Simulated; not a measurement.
A series of runs on KBaBiWO6 (F-43m).

```
K Ba Bi W O
1.0
     0.00000    4.29939    4.29939
     4.29939    0.00000    4.29939
     4.29939    4.29939    0.00000
K Ba Bi W O
1 1 1 1 6
Direct
  0.75000 0.75000 0.75000
  0.25000 0.25000 0.25000
  0.00000 0.00000 0.00000
  0.50000 0.50000 0.50000
  0.72567 0.27433 0.27433
  0.27433 0.72567 0.72567
  0.72567 0.72567 0.27433
  0.27433 0.27433 0.72567
  0.27433 0.72567 0.27433
  0.72567 0.27433 0.72567
```

The cell is the Materials Project's (PBE, PBE+U or r2SCAN) relaxed one; the ions were relaxed with PBE or PBE+U in the database cell. Spin-orbit coupling is left out unless a run names it.

Gaps on one mesh (2×2×2 mesh, 663 empty bands, screening to 150 eV, PAW set soft_1 files) as the start is changed. Program: an electronic-structure code.

```tsv
run	exact-exchange fraction	start gap (eV)	G0W0 gap (eV)
PBE	0	2.138	2.960
PBE with 10 % exact exchange	0.1	2.819	3.242
PBE with 30 % exact exchange	0.3	4.243	3.752
PBE with 60 % exact exchange	0.6	6.517	4.416
PBE with 75 % exact exchange	0.75	7.708	4.714
```

**Question.** Fit the last column against the exact-exchange fraction by a straight line and predict the withheld run, PBE with 50 % exact exchange (exact-exchange fraction = 0.5). How good is the prediction?

Least squares: the means are x = 0.35 and y = 3.817 eV; Σ(x − x̄)(y − ȳ) = 0.9554 and Σ(x − x̄)² = 0.41, so the slope is 2.33.

G0W0: 3.001 +2.3302 x eV, with an r.m.s. residual of 0.035 eV. It predicts 4.166 eV; the run gave 4.206 eV, a miss of +0.040 eV, 2 % of the range of the series. The prediction is good.

The start's gap rises by 7.43 eV per unit and the G0W0 gap by 2.33 eV, 31 % of it: G0W0 removes part of the dependence on its start, not all.

Limits: not at the basis limit; no spin-orbit coupling; coarse k mesh.

Measured cost of this study's runs, whether or not they are used above (G0W0, KBaBiWO6, 10 atoms, k-mesh 2×2×2, cutoff 420 eV, 663 empty bands, screening cutoff 150 eV, contour deformation), all on 1 × NVIDIA H100 80GB HBM3 (shared by up to 6 runs) with 2 threads of AMD EPYC 7R13 (Zen 3), shared host:

| level | runs | wall time |
| --- | --- | --- |
| PBE | 1 | 10 s |
| PBE-type hybrid | 5 | 42 to 84 s each |

[Paths, hosts, dates, memory and timing lines, banners, echoed tables and standing remarks are left out of the program output.]

[Logs are printed without paths, hosts, clocks, repeated set-up lines and the standing remarks that a program may print on its own settings, such as how far it seeks lower states.]

[Runs of the session that timed out or met a known fault of the program may be left out.]

[Cells called generated may have been cut or substituted from an entry of the Crystallography Open Database or the Materials Project.]

[Hosts, paths, dates, database ids (printed as entryN), source tags and the programs' standing remarks are cut or masked in the printed files.]
